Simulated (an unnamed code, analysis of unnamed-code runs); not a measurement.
# C_N (0) in a 72-atom cell of AlN (P6_3mc)

One charge state (0) of a substitutional impurity in AlN (P6_3mc), run in a cell of 72 host atoms with 1 N taken out and 1 C put in.

Method: plane-wave PAW DFT, LDA; relaxation and single points of a defect supercell, in the unnamed code.

## (1) The starting structure

The cell holds 72 atoms: 36 Al, 35 N and 1 C. Cell: a = 9.266 Å, b = 9.266 Å, c = 9.887 Å, α = 90.0°, β = 90.0°, γ = 120.0°. It derives from AlN (space group P6_3mc). Nearest the centre at fractional (0.222, 0.444, 0.439): C12 at 0.00 Å, Al34 at 1.88 Å, Al2 at 1.88 Å, Al10 at 1.88 Å, Al9 at 1.89 Å, N35 at 3.05 Å, N3 at 3.05 Å, N39 at 3.05 Å.

Structure file:

```xyz
72
Lattice="9.2663 0.0000 0.0000 -4.6332 8.0249 0.0000 0.0000 0.0000 9.8865" Properties=species:S:1:pos:R:3 pbc="T T T"
Al    1.5444    0.8917    2.4568
Al    0.0000    1.7833    4.9285
N     0.0000    1.7833    1.8735
N     1.5444    0.8917    4.3451
Al    1.5444    0.8917    7.4001
Al    0.0000    1.7833    9.8718
N     0.0000    1.7833    6.8167
N     1.5444    0.8917    9.2884
Al    0.0000    3.5666    2.4568
Al   -1.5444    4.4583    4.9285
N    -1.5444    4.4583    1.8735
C     0.0000    3.5666    4.3451
Al    0.0000    3.5666    7.4001
Al   -1.5444    4.4583    9.8718
N    -1.5444    4.4583    6.8167
N     0.0000    3.5666    9.2884
Al   -1.5444    6.2416    2.4568
Al   -3.0888    7.1332    4.9285
N    -3.0888    7.1332    1.8735
N    -1.5444    6.2416    4.3451
Al   -1.5444    6.2416    7.4001
Al   -3.0888    7.1332    9.8718
N    -3.0888    7.1332    6.8167
N    -1.5444    6.2416    9.2884
Al    4.6332    0.8917    2.4568
Al    3.0888    1.7833    4.9285
N     3.0888    1.7833    1.8735
N     4.6332    0.8917    4.3451
Al    4.6332    0.8917    7.4001
Al    3.0888    1.7833    9.8718
N     3.0888    1.7833    6.8167
N     4.6332    0.8917    9.2884
Al    3.0888    3.5666    2.4568
Al    1.5444    4.4583    4.9285
N     1.5444    4.4583    1.8735
N     3.0888    3.5666    4.3451
Al    3.0888    3.5666    7.4001
Al    1.5444    4.4583    9.8718
N     1.5444    4.4583    6.8167
N     3.0888    3.5666    9.2884
Al    1.5444    6.2416    2.4568
Al    0.0000    7.1332    4.9285
N     0.0000    7.1332    1.8735
N     1.5444    6.2416    4.3451
Al    1.5444    6.2416    7.4001
Al    0.0000    7.1332    9.8718
N     0.0000    7.1332    6.8167
N     1.5444    6.2416    9.2884
Al    7.7219    0.8917    2.4568
Al    6.1775    1.7833    4.9285
N     6.1775    1.7833    1.8735
N     7.7219    0.8917    4.3451
Al    7.7219    0.8917    7.4001
Al    6.1775    1.7833    9.8718
N     6.1775    1.7833    6.8167
N     7.7219    0.8917    9.2884
Al    6.1775    3.5666    2.4568
Al    4.6332    4.4583    4.9285
N     4.6332    4.4583    1.8735
N     6.1775    3.5666    4.3451
Al    6.1775    3.5666    7.4001
Al    4.6332    4.4583    9.8718
N     4.6332    4.4583    6.8167
N     6.1775    3.5666    9.2884
Al    4.6332    6.2416    2.4568
Al    3.0888    7.1332    4.9285
N     3.0888    7.1332    1.8735
N     4.6332    6.2416    4.3451
Al    4.6332    6.2416    7.4001
Al    3.0888    7.1332    9.8718
N     3.0888    7.1332    6.8167
N     4.6332    6.2416    9.2884
```

Screening for the image-charge correction: ε∞ = (4.50, 4.50, 4.73), ε0 = (8.21, 8.21, 9.77), from a response run on this crystal (DFPT, PBEsol) at that run's own cell.

The cell's shortest repeat is 9.3 Å.

The total moment is held at 1 μB.

## (2) Geometry, LDA

Random displacements of about 0.05 Å break the site symmetry at the start, so that the relaxation can reach a distorted minimum if there is one. Forces are taken at the zone centre alone. The electron count is odd, so at least one spin is unpaired; this run locks the moment at 1 μB.

The input, q0_M1.relax_smeared/input.yaml:

```yaml
crystal:
  lattice:
    - [3.08877114, 0.0, 0.0]
    - [-1.54438557, 2.67495427, 0.0]
    - [0.0, 0.0, 4.94327145]
  atoms:
    - { symbol: Al, position: [0.66666667, 0.33333333, 0.49700755] }
    - { symbol: Al, position: [0.33333333, 0.66666667, 0.99700755] }
    - { symbol: "N", position: [0.33333333, 0.66666667, 0.37899245] }
    - { symbol: "N", position: [0.66666667, 0.33333333, 0.87899245] }
  supercell: [3, 3, 2]
  defects: [{ substitution: { at: 11, symbol: C } }]
basis:
  ecutwfc: 420
  xc_grid: 2
hamiltonian:
  xc: lda
kpoints:
  mp_grid: { grid: [1, 1, 1] }
magnetization:
  spin_polarized: true
  initial_magnetization: 1
  spin_locking: { lock_magnetization: hard }
scf:
  occupations: { method: fermi_dirac, width: 0.01 }
  max_iter: 80
output:
  forces: true
  charged_corrections: { epsilon: [4.5, 4.5, 4.73], static_epsilon: [8.21, 8.21, 9.77] }
relax:
  f_tol: 0.01
  max_steps: 80
  random_displacement: { amplitude: 0.05, seed: 7 }
checkpoint:
  write: "../q0_M1.relax_smeared.run"
  compress: false
  write_wavefunctions: true
  write_every: 100000
```

Launch:

```
> dft run input.yaml --threads 4 --pin off --max-ram 7536MiB --backend cpu --events-out ev --progress --plain --runs-dir out
```

Numbers of over 12 decimals in the logs are rounded to 6 here.

What it wrote:

```text
[... repeated set-up lines and file paths are left out, and long positions are rounded to six places ...]
Engine: dft, x86_64-unknown-linux-gnu
Pseudopotentials: kind: paw
Pseudopotential: Al, paw, valence charge 3, recommended cutoff 420 eV (normal), Al.paw
Pseudopotential: N, paw, valence charge 5, recommended cutoff 420 eV (normal), N.paw
Pseudopotential: C, paw, valence charge 4, recommended cutoff 420 eV (normal), C.paw
Functional definition: SPW92
  exchange = slater_x
  correlation = pw_c
Crystal: 72 atoms, lattice volume = 735.172 Å³
Basis set: ecut = 420 eV, 14445 PW (Γ), exchange–correlation on 128×128×144 points (8 copies of the dense FFT grid, shifted against one another)
Bands: 216, of which v1, the nominal top of the filled ones, is band 144 counted from 1 (143 counted from 0)
Symmetry: 1 space group operations
k-points: 1
Non-local potential: Al, projectors of the file, l = 0: 2, l = 1: 2, l = 2: 1
Non-local potential: N, projectors of the file, l = 0: 2, l = 1: 2, l = 2: 1
Non-local potential: C, projectors of the file, l = 0: 2, l = 1: 2, l = 2: 1
PAW form: soft (Blöchl's): semilocal exchange-correlation on the pseudo side does not see the compensation charge
PAW frozen core: Al, regenerated for the run's functional, and the local potential with it (the file was generated under x = pbe(κ = 0.804, μ = 0.219515), c = pbe(β = 0.066725))
PAW frozen core: N, regenerated for the run's functional, and the local potential with it (the file was generated under x = pbe(κ = 0.804, μ = 0.219515), c = pbe(β = 0.066725))
PAW frozen core: C, regenerated for the run's functional, and the local potential with it (the file was generated under x = pbe(κ = 0.804, μ = 0.219515), c = pbe(β = 0.066725))
PAW one-centre angular grid: Al, 110 points (default); XC on 64 Gauss nodes
PAW one-centre angular grid: N, 110 points (default); XC on 64 Gauss nodes
PAW one-centre angular grid: C, 110 points (default); XC on 64 Gauss nodes
Initial density: superposition of atomic densities (chi_scale 0.1, normalization cell, long waves kept (reshape's long-wave potential 0.25 eV rms))
Starting moments: Σ|m| = 1 μB on 72 of 72 sites
Initial wavefunctions: pseudopotential atomic-orbital guess
Functional: x = slater, c = lda
SCF iter   1: F=—  HF=-31952.528453 eV  |F-HF|=—  |Δ(HF+E_count)|=         —  Δρ=7.07e-2 (↑7.07e-2 ↓6.94e-2)  dr2=1.82e2  dr2_m=3.26e-2  M=1.000 μB ∫|m|=1.006 μB  β_m=0.30  ethr=3.10e-3  ⟨swp⟩=6.0  Hψ=1902  notcnv=0  defer=22
preconditioner: auto → Resta (q_TF=auto, 2.332 Å⁻¹)  ε∞=3.7  [insulator: Δε(μ)=0.038 eV  Ē_g=14.190 eV  σ=0.010 eV  W_gap=0.74  n_scr=144 (ndim 8)  ℏωp=23.2 eV  f_vac=0.000  D(μ)=22.57/eV (n_scr^D=162)  ε∞_Penn≈3.7]
spin=Collinear: Resta preconditioning applied to the charge; magnetization (m = ρ↑ − ρ↓) channel mixes plain (no charge-response kernel on spin).
SCF iter   2: F=—  HF=-31908.015366 eV  |F-HF|=—  |Δ(HF+E_count)|=    4.45e1  Δρ=3.44e-2 (↑3.44e-2 ↓3.35e-2)  dr2=4.53e1  dr2_m=1.39e-2  M=1.000 μB ∫|m|=1.020 μB  β_m=0.43  ethr=3.10e-3  ⟨swp⟩=3.0  Hψ=798  notcnv=0  defer=134
SCF iter   3: F=—  HF=-31894.259030 eV  |F-HF|=—  |Δ(HF+E_count)|=    1.38e1  Δρ=1.63e-2 (↑1.34e-2 ↓1.63e-2)  dr2=4.05e0  dr2_m=1.65e-1  M=1.000 μB ∫|m|=1.102 μB  β_m=0.62  ethr=3.10e-3  ⟨swp⟩=4.0  Hψ=606  notcnv=0  defer=134
SCF iter   4: F=—  HF=-31893.449093 eV  |F-HF|=—  |Δ(HF+E_count)|=   8.10e-1  Δρ=9.70e-3 (↑6.28e-3 ↓9.70e-3)  dr2=1.71e0  dr2_m=7.59e-2  M=1.000 μB ∫|m|=1.062 μB  β_m=0.63  ethr=1.41e-3  ⟨swp⟩=2.0  Hψ=724  notcnv=0  defer=136
SCF iter   5: F=—  HF=-31893.186827 eV  |F-HF|=—  |Δ(HF+E_count)|=   2.62e-1  Δρ=2.58e-3 (↑1.64e-3 ↓2.58e-3)  dr2=1.17e-1  dr2_m=6.11e-3  M=1.000 μB ∫|m|=1.058 μB  β_m=0.57  ethr=5.97e-4  ⟨swp⟩=2.0  Hψ=506  notcnv=0  defer=136
SCF iter   6: F=—  HF=-31893.176206 eV  |F-HF|=—  |Δ(HF+E_count)|=   1.06e-2  Δρ=3.78e-3 (↑6.29e-4 ↓3.78e-3)  dr2=1.06e-1  dr2_m=2.29e-2  M=1.000 μB ∫|m|=1.054 μB  β_m=0.57  ethr=4.07e-5  ⟨swp⟩=3.0  Hψ=554  notcnv=0  defer=136
SCF iter   7: F=—  HF=-31893.172843 eV  |F-HF|=—  |Δ(HF+E_count)|=   3.36e-3  Δρ=7.37e-4 (↑3.35e-4 ↓7.37e-4)  dr2=5.00e-3  dr2_m=7.11e-4  M=1.000 μB ∫|m|=1.052 μB  β_m=0.53  ethr=3.68e-5  ⟨swp⟩=2.0  Hψ=410  notcnv=0  defer=136
SCF iter   8: F=—  HF=-31893.172777 eV  |F-HF|=—  |Δ(HF+E_count)|=   6.63e-5  Δρ=4.11e-4 (↑1.38e-4 ↓4.11e-4)  dr2=1.40e-3  dr2_m=2.47e-4  M=1.000 μB ∫|m|=1.052 μB  β_m=0.53  ethr=1.74e-6  ⟨swp⟩=2.0  Hψ=518  notcnv=0  defer=136
SCF iter   9: F=—  HF=-31893.173493 eV  |F-HF|=—  |Δ(HF+E_count)|=   7.16e-4  Δρ=3.38e-4 (↑7.18e-5 ↓3.38e-4)  dr2=9.34e-4  dr2_m=1.64e-4  M=1.000 μB ∫|m|=1.052 μB  β_m=0.54  ethr=4.88e-7  ⟨swp⟩=2.0  Hψ=542  notcnv=0  defer=136
SCF iter  10: F=—  HF=-31893.173468 eV  |F-HF|=—  |Δ(HF+E_count)|=   2.43e-5  Δρ=1.08e-4 (↑2.58e-5 ↓1.08e-4)  dr2=9.28e-5  dr2_m=1.93e-5  M=1.000 μB ∫|m|=1.051 μB  β_m=0.51  ethr=3.26e-7  ⟨swp⟩=1.5  Hψ=405  notcnv=0  defer=136
SCF iter  11: F=—  HF=-31893.173467 eV  |F-HF|=—  |Δ(HF+E_count)|=   1.50e-6  Δρ=4.76e-5 (↑1.09e-5 ↓4.76e-5)  dr2=1.89e-5  dr2_m=3.72e-6  M=1.000 μB ∫|m|=1.051 μB  β_m=0.68  ethr=3.23e-8  ⟨swp⟩=1.5  Hψ=403  notcnv=0  defer=136
SCF iter  12: F=—  HF=-31893.173466 eV  |F-HF|=—  |Δ(HF+E_count)|=   7.37e-7  Δρ=1.88e-5 (↑5.24e-6 ↓1.88e-5)  dr2=3.02e-6  dr2_m=5.23e-7  M=1.000 μB ∫|m|=1.051 μB  β_m=0.61  ethr=6.60e-9  ⟨swp⟩=2.0  Hψ=406  notcnv=0  defer=136
SCF iter  13: F=—  HF=-31893.173466 eV  |F-HF|=—  |Δ(HF+E_count)|=   1.74e-7  Δρ=1.35e-5 (↑1.87e-6 ↓1.35e-5)  dr2=1.42e-6  dr2_m=2.95e-7  M=1.000 μB ∫|m|=1.051 μB  β_m=0.58  ethr=8.71e-10  ⟨swp⟩=3.0  Hψ=838  notcnv=0
SCF iter  14: F=—  HF=-31893.173466 eV  |F-HF|=—  |Δ(HF+E_count)|=   6.79e-8  Δρ=2.41e-6 (↑6.24e-7 ↓2.41e-6)  dr2=4.41e-8  dr2_m=1.01e-8  M=1.000 μB ∫|m|=1.051 μB  β_m=0.59  ethr=4.95e-10  ⟨swp⟩=2.5  Hψ=834  notcnv=0
SCF iter  15: F=-31893.173466 eV  HF=-31893.173466 eV  |F-HF|=7.52e-9  |Δ(HF+E_count)|=   1.37e-9  Δρ=1.18e-6 (↑2.93e-7 ↓1.18e-6)  dr2=1.22e-8  dr2_m=2.07e-9  M=1.000 μB ∫|m|=1.051 μB  ethr=1.54e-11  ⟨swp⟩=2.0  Hψ=691  notcnv=0
SCF 1 converged in 15 iterations: F = -31893.173466 eV  dr2 = 1.22e-8
  greatest PAW one-centre occupation: 0.782 electrons in one spin orbital (limit 2), on the N atom at site 70 (counted from 0), in its partial waves of l = 0
relax step   1: F+E_penalty+E_count = -31893.17346593 eV  Δ(F+E_penalty+E_count) = +0.000e0 eV  max|allowed force component| = 2.172e0 eV/Å  Δτ_max = 0.0000 Å  (15 SCF iters, dr2 threshold 2.50e-6 eV, accepted)
[... the SCF cycles and remarks between the steps are left out from here to the last step ...]
relax step   2: F+E_penalty+E_count = -31894.61748459 eV  Δ(F+E_penalty+E_count) = -1.444e0 eV  max|allowed force component| = 1.386e0 eV/Å  Δτ_max = 0.0585 Å  (8 SCF iters, dr2 threshold 1.00e-4 eV, accepted)
relax step   3: F+E_penalty+E_count = -31894.89522958 eV  Δ(F+E_penalty+E_count) = -2.777e-1 eV  max|allowed force component| = 1.555e0 eV/Å  Δτ_max = 0.2000 Å  (6 SCF iters, dr2 threshold 1.00e-4 eV, accepted)
relax step   4: F+E_penalty+E_count = -31895.31217785 eV  Δ(F+E_penalty+E_count) = -4.169e-1 eV  max|allowed force component| = 2.076e-1 eV/Å  Δτ_max = 0.1347 Å  (6 SCF iters, dr2 threshold 1.00e-4 eV, accepted)
relax step   5: F+E_penalty+E_count = -31895.32645736 eV  Δ(F+E_penalty+E_count) = -1.428e-2 eV  max|allowed force component| = 8.414e-2 eV/Å  Δτ_max = 0.0142 Å  (6 SCF iters, dr2 threshold 2.69e-6 eV, accepted)
relax step   6: F+E_penalty+E_count = -31895.32775319 eV  Δ(F+E_penalty+E_count) = -1.296e-3 eV  max|allowed force component| = 3.298e-2 eV/Å  Δτ_max = 0.0048 Å  (6 SCF iters, dr2 threshold 4.42e-7 eV, accepted)
relax step   7: F+E_penalty+E_count = -31895.32626939 eV  Δ(F+E_penalty+E_count) = +1.484e-3 eV  max|allowed force component| = 1.093e-1 eV/Å  Δτ_max = 0.0092 Å  (8 SCF iters, dr2 threshold 1.67e-7 eV, rejected (line search))
relax step   8: F+E_penalty+E_count = -31895.32794932 eV  Δ(F+E_penalty+E_count) = -1.961e-4 eV  max|allowed force component| = 1.676e-2 eV/Å  Δτ_max = 0.0028 Å  (8 SCF iters, accepted)
relax step   9: F+E_penalty+E_count = -31895.32808863 eV  Δ(F+E_penalty+E_count) = -1.393e-4 eV  max|allowed force component| = 1.032e-2 eV/Å  Δτ_max = 0.0038 Å  (7 SCF iters, accepted)
relax step  10: F+E_penalty+E_count = -31895.32580623 eV  Δ(F+E_penalty+E_count) = +2.282e-3 eV  max|allowed force component| = 1.334e-1 eV/Å  Δτ_max = 0.0111 Å  (8 SCF iters, rejected (line search))
SCF iter   1: F=—  HF=-31895.328027 eV  |F-HF|=—  |Δ(HF+E_count)|=         —  Δρ=5.10e-4 (↑2.30e-4 ↓5.10e-4)  dr2=2.77e-3  dr2_m=3.51e-4  M=1.000 μB ∫|m|=1.086 μB  β_m=0.30  ethr=9.51e-6  ⟨swp⟩=5.0  Hψ=1206  notcnv=0  defer=125
SCF iter   2: F=—  HF=-31895.327688 eV  |F-HF|=—  |Δ(HF+E_count)|=   3.39e-4  Δρ=2.92e-4 (↑1.54e-4 ↓2.92e-4)  dr2=9.46e-4  dr2_m=1.21e-4  M=1.000 μB ∫|m|=1.086 μB  β_m=0.49  ethr=9.67e-7  ⟨swp⟩=1.5  Hψ=607  notcnv=0  defer=125
SCF iter   3: F=—  HF=-31895.327495 eV  |F-HF|=—  |Δ(HF+E_count)|=   1.93e-4  Δρ=1.05e-4 (↑5.19e-5 ↓1.05e-4)  dr2=1.23e-4  dr2_m=1.67e-5  M=1.000 μB ∫|m|=1.086 μB  β_m=0.54  ethr=3.30e-7  ⟨swp⟩=2.0  Hψ=515  notcnv=0  defer=125
SCF iter   4: F=—  HF=-31895.327446 eV  |F-HF|=—  |Δ(HF+E_count)|=   4.92e-5  Δρ=1.87e-5 (↑1.54e-5 ↓1.87e-5)  dr2=6.60e-6  dr2_m=2.69e-7  M=1.000 μB ∫|m|=1.086 μB  β_m=0.59  ethr=4.27e-8  ⟨swp⟩=2.0  Hψ=528  notcnv=0  defer=125
SCF iter   5: F=—  HF=-31895.328120 eV  |F-HF|=—  |Δ(HF+E_count)|=   6.74e-4  Δρ=6.49e-6 (↑5.83e-6 ↓6.49e-6)  dr2=1.09e-6  dr2_m=2.43e-8  M=1.000 μB ∫|m|=1.086 μB  β_m=0.64  ethr=2.30e-9  ⟨swp⟩=2.0  Hψ=515  notcnv=0  defer=125
iter 6 did not close the SCF: its close was put off for a magnetic moment that had not settled (scf_convergence_deferred on its scf_iter line)
SCF iter   6: F=-31895.328120 eV  HF=-31895.328120 eV  |F-HF|=4.36e-8  |Δ(HF+E_count)|=   2.23e-7  Δρ=1.77e-6 (↑1.54e-6 ↓1.77e-6)  dr2=8.20e-8  dr2_m=1.51e-9  M=1.000 μB ∫|m|=1.086 μB  β_m=0.72  ethr=3.48e-11  ⟨swp⟩=2.0  Hψ=1265  notcnv=0
iter 7 did not close the SCF: its close was put off for a magnetic moment that had not settled (scf_convergence_deferred on its scf_iter line)
SCF iter   7: F=-31895.328120 eV  HF=-31895.328120 eV  |F-HF|=1.74e-8  |Δ(HF+E_count)|=   1.04e-8  Δρ=1.49e-6 (↑7.71e-7 ↓1.49e-6)  dr2=2.81e-8  dr2_m=2.56e-9  M=1.000 μB ∫|m|=1.086 μB  β_m=0.68  ethr=2.86e-11  ⟨swp⟩=1.5  Hψ=1005  notcnv=0
SCF iter   8: F=-31895.328120 eV  HF=-31895.328120 eV  |F-HF|=5.75e-10  |Δ(HF+E_count)|=   4.26e-9  Δρ=3.14e-7 (↑1.95e-7 ↓3.14e-7)  dr2=1.18e-9  dr2_m=1.88e-10  M=1.000 μB ∫|m|=1.086 μB  ethr=9.79e-12  ⟨swp⟩=1.0  Hψ=1006  notcnv=0
SCF 11 converged in 8 iterations: F = -31895.328120 eV  dr2 = 1.18e-9
relax step  11: F+E_penalty+E_count = -31895.32812011 eV  Δ(F+E_penalty+E_count) = -3.148e-5 eV  max|allowed force component| = 1.718e-3 eV/Å  Δτ_max = 0.0019 Å  (8 SCF iters, accepted)
NSCF: frozen V_eff on 1 k-points
the band table was solved once a step of the walk had ended and its energy, with any forces and stress, was formed, with the checks that follow a solve (2070 applications of the Hamiltonian). They found nothing against the state; [...]
SCF converged after 8 iterations
Stability checked in part: among states of this total moment the steps that led to this state did not find it unstable. No probe was made; neither looks for a lower state of another moment (fixed_total_moment; see scf.lower_state_search)
Magnetization: 1.0000 μB (144.0000 up, 143.0000 down)
Absolute magnetization: 1.0891 μB (∫|ρ↑−ρ↓|, with the PAW one-centre terms)
Spin contamination: 0.0019 ħ² per cell (⟨S²⟩ above its minimum at these occupations)
Per-site moments (μB) at R_I (Å): [(-0.000119979, 0.772832), (0.013457, 0.771840), (0.041486, 0.772949), [... 69 left out ...]
Free energy (F): -31895.328120 eV
Harris-Foulkes:  -31895.328120 eV  (|F-HF|=5.75e-10)
Internal energy: -31895.328112 eV  (E = F + TS)
E sigma→0 (E₀):  -31895.328116 eV
Entropy (-TS):   -0.000008 eV (-0.000 meV/atom)
Fermi energy:    7.724978 (↑ 9.513607, ↓ 7.724978) eV
--- Per-component energies (eV) ---
  E_band       = 551.285690
  E_kinetic    = 5726.538429
  E_local      = -7930.934102  (includes V_loc(G=0)·N_el)
  E_nonlocal   = 2054.376782
  E_hartree    = 2725.325060
  E_xc         = -3619.075838
  E_vxc        = -3868.388869  (∫ρ·V_xc dr)
  E_paw        = -20211.214599  (= ΣΔE_a)
  E_vpaw       = -880.959840  (= ΣTr[D̂ρ^β])
  E_aug_tail   = 0.003215  (compensation charges beyond the density's cutoff)
  E_ewald      = -10645.217227
  E_core_change = 4.870169  (= ΣΔE_core)
  E_smearing   = -0.000008  (= −TS)
  E_closure    = -0.000000  (closes the sum)
  Σ components = -31895.328120   (vs F -31895.328120, Δ=0.00e0)
--- Forces (eV/Å), atoms counted from 1 ---
  atom   1  Al    -0.00088895     0.00038248     0.00066696
  atom   2  Al    -0.00163801     0.00055990     0.00043323
  atom   3  N      0.00007258     0.00058212     0.00002553
  [... 3 atoms left out ...]
  atom   7  N      0.00013585     0.00002394    -0.00001998
  [... 1 atom left out ...]
  atom   9  Al     0.00074228     0.00054211     0.00022774
  atom  10  Al    -0.00025911     0.00034728    -0.00019122
  [... 1 atom left out ...]
  atom  12  C      0.00125754    -0.00161643    -0.00130358
  [... 2 atoms left out ...]
  atom  15  N      0.00018371    -0.00058318    -0.00021373
  [... 18 atoms left out ...]
  atom  34  Al    -0.00060960     0.00108044    -0.00021390
  atom  35  N      0.00022081    -0.00100365    -0.00040471
  [... 3 atoms left out ...]
  atom  39  N     -0.00013543    -0.00060294    -0.00008818
  [... 33 atoms left out ...]
  max |Σ_I F_I| component: 4.40e-6 eV/Å
--- Band table (eV) ---
  k-point 0 ↑: bands = ["-8.0286", "-7.1083", "-7.0990", "-6.7661", [... 208 left out ...] "17.5374", "17.5540", "17.8485", "18.1831"]
  k-point 0 ↓: bands = ["-8.0173", "-7.1017", "-7.0816", "-6.7484", [... 208 left out ...] "17.5542", "17.5886", "17.8641", "18.1911"]
--- Relaxed structure (11 steps of the walk, 9 accepted, 0 SCFs on fresh bases) ---
  F+E_penalty+E_count = -31895.32812011 eV   max|allowed force component| = 1.718e-3 eV/Å
  atoms:
    - { symbol: Al, position: [0.222610, 0.112788, 0.248472] }
    - { symbol: Al, position: [0.108956, 0.217228, 0.505649] }
    - { symbol: N, position: [0.112230, 0.223894, 0.188430] }
    [... 3 atoms left out ...]
    - { symbol: N, position: [0.109531, 0.218495, 0.694906] }
    [... 1 atom left out ...]
    - { symbol: Al, position: [0.225506, 0.450463, 0.242117] }
    - { symbol: Al, position: [0.102482, 0.552536, 0.499354] }
    [... 1 atom left out ...]
    - { symbol: C, position: [0.222868, 0.445304, 0.438478] }
    [... 2 atoms left out ...]
    - { symbol: N, position: [0.109174, 0.555509, 0.691328] }
    [... 18 atoms left out ...]
    - { symbol: Al, position: [0.450571, 0.552463, 0.499335] }
    - { symbol: N, position: [0.448279, 0.557625, 0.185102] }
    [... 3 atoms left out ...]
    - { symbol: N, position: [0.446847, 0.555485, 0.691297] }
    [... 33 atoms left out ...]
```

Run time: 34 s. Hardware: 4 threads of Intel Xeon 6975P-C (Granite Rapids), shared host; peak memory 1.2 GiB.

Relaxation path:

```csv
step,energy less that of the first step (eV),largest force component (eV/Å)
1,0.0000,2.1721
2,-1.4440,1.3855
3,-1.7218,1.5549
4,-2.1387,0.2076
5,-2.1530,0.0841
6,-2.1543,0.0330
7,-2.1528,0.1093
8,-2.1545,0.0168
9,-2.1546,0.0103
10,-2.1523,0.1334
11,-2.1547,0.0017
```

Relaxation steps 7, 10 were tried and not accepted.

The atoms that moved most (Å, from the sites as typed, ahead of the random displacement, the mean shift of all atoms taken out):

```csv
atom,dx,dy,dz,length
Al9,0.000,0.051,-0.063,0.081
Al2,0.001,-0.037,0.071,0.080
Al34,0.069,-0.022,0.008,0.072
Al10,-0.069,-0.021,0.008,0.072
N7,0.000,-0.027,0.054,0.060
N11,-0.023,0.020,-0.043,0.053
N35,0.023,0.020,-0.043,0.053
N36,0.039,-0.013,-0.006,0.041
```

The largest force component ends at 0.0017 eV/Å, within the tolerance of 0.01 eV/Å. The energy fell by 2.15 eV, counted from the randomly displaced start.

Neighbours of C12 at the end:

```csv
atom,distance (Å)
Al10,1.924
Al34,1.925
Al9,1.942
Al2,1.947
Al13,3.033
N3,3.044
N20,3.077
N44,3.077
N15,3.079
N39,3.079
N11,3.089
N35,3.090
N52,3.103
N4,3.104
N7,3.121
N60,3.127
```

(Continued in part 2 of 2.)

[Logs are printed without paths, hosts, clocks, repeated set-up lines and the standing remarks that a program may print on its own settings, such as how far it seeks lower states.]

[Hosts, paths, dates, database ids (printed as entryN), source tags and the programs' standing remarks are cut or masked in the printed files.]

[A defect's name tells the site on which it was built; relaxed atoms can leave that site.]

[For some hosts the program warned that the k-mesh of the response run may be too coarse for force constants and the static dielectric constant; such warnings are not shown here.]
